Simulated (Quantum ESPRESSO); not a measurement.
Records of electronic-structure calculations.

```cif
data_pbse
_symmetry_space_group_name_H-M 'Fm-3m'
_symmetry_Int_Tables_number 225
_cell_length_a 6.0364
_cell_length_b 6.0364
_cell_length_c 6.0364
_cell_angle_alpha 90.000
_cell_angle_beta 90.000
_cell_angle_gamma 90.000
_cell_volume 219.96
loop_
_atom_site_label
_atom_site_type_symbol
_atom_site_symmetry_multiplicity
_atom_site_Wyckoff_symbol
_atom_site_fract_x
_atom_site_fract_y
_atom_site_fract_z
_atom_site_occupancy
Pb1 Pb 4 a 0.00000 0.00000 0.00000 1
Se1 Se 4 b 0.00000 0.50000 0.00000 1
_calc_subject 'PbSe (Clausthalite): what a setting does to the phonons'
_calc_method 'DFT LDA, scalar-relativistic, plane waves, GBRV ultrasoft pseudopotentials'
_calc_program 'Quantum ESPRESSO 7.5'
_calc_settings_of_one_run 'cutoff 40 Ry, 12×12×12 k-mesh, Gaussian occupations, smearing width 0.002 Ry, response threshold 1.00e-18, q point (0, 0, 0)'
_calc_notes 'Loose values of k divisions turn the lowest mode imaginary, an artefact that vanishes at the tightest setting. These are harmonic frequencies at zero temperature: anharmonic shifts and linewidths and thermal expansion are left out. Spin-orbit coupling is left out, which can matter for the heavy elements here.'
_calc_space_group_after_relaxation 'Fm-3m'
_calc_volume_per_atom '27.5 Å³'
_calc_gap_on_the_k_mesh '0.0418 eV'
_calc_highest_optical_zone_centre_mode_no_lo_to_term '41.3 cm⁻¹'
_calc_imaginary_optical_modes_at_the_zone_centre_no_q_mesh_in_this_session 'none'
_calc_shift_between_the_two_tightest_values_of_k_divisions '9.3 cm⁻¹'
```

Measured cost of this study's runs, whether or not they are used above (LDA, PbSe, 2 atoms), on shared hosts:

| program | run | k-mesh | cutoff | hardware | runs | wall time |
| --- | --- | --- | --- | --- | --- | --- |
| Quantum ESPRESSO's pw.x | SCF | 2×2×2 to 16×16×16 | 40 Ry | 4 MPI ranks of AMD EPYC 9R45 (Zen 5) | 8 | 2.2 to 11 s each |
| Quantum ESPRESSO's pw.x | cell relaxation | 10×10×10 | 48 Ry | 4 MPI ranks of AMD EPYC 9R45 (Zen 5) | 1 | 20 s |
| Quantum ESPRESSO's ph.x | phonons by linear response | 12×12×12 to 16×16×16 | 40 Ry | 4 MPI ranks of AMD EPYC 9R45 (Zen 5) | 3 | 55 s to 1.8 min each |
| Quantum ESPRESSO's dynmat.x | zone-centre modes, IR and Raman | 12×12×12 | 40 Ry | 1 thread of AMD EPYC 9R45 (Zen 5) | 1 | 0.57 s |
| Quantum ESPRESSO's ph.x | phonons by linear response (altered settings) | 2×2×2 to 8×8×8 | 40 Ry | 4 MPI ranks of AMD EPYC 9R45 (Zen 5) | 5 | 8.5 to 28 s each |

Each time is that of one step. Some steps read the files of earlier runs, which need not all be listed here.

[Host names and launcher messages were left out of these logs when they were recorded.]

[Logs are printed without paths, hosts, clocks, repeated set-up lines and the standing remarks that a program may print on its own settings, such as how far it seeks lower states.]

[Hosts, paths, dates, database ids (printed as entryN), source tags and the programs' standing remarks are cut or masked in the printed files.]
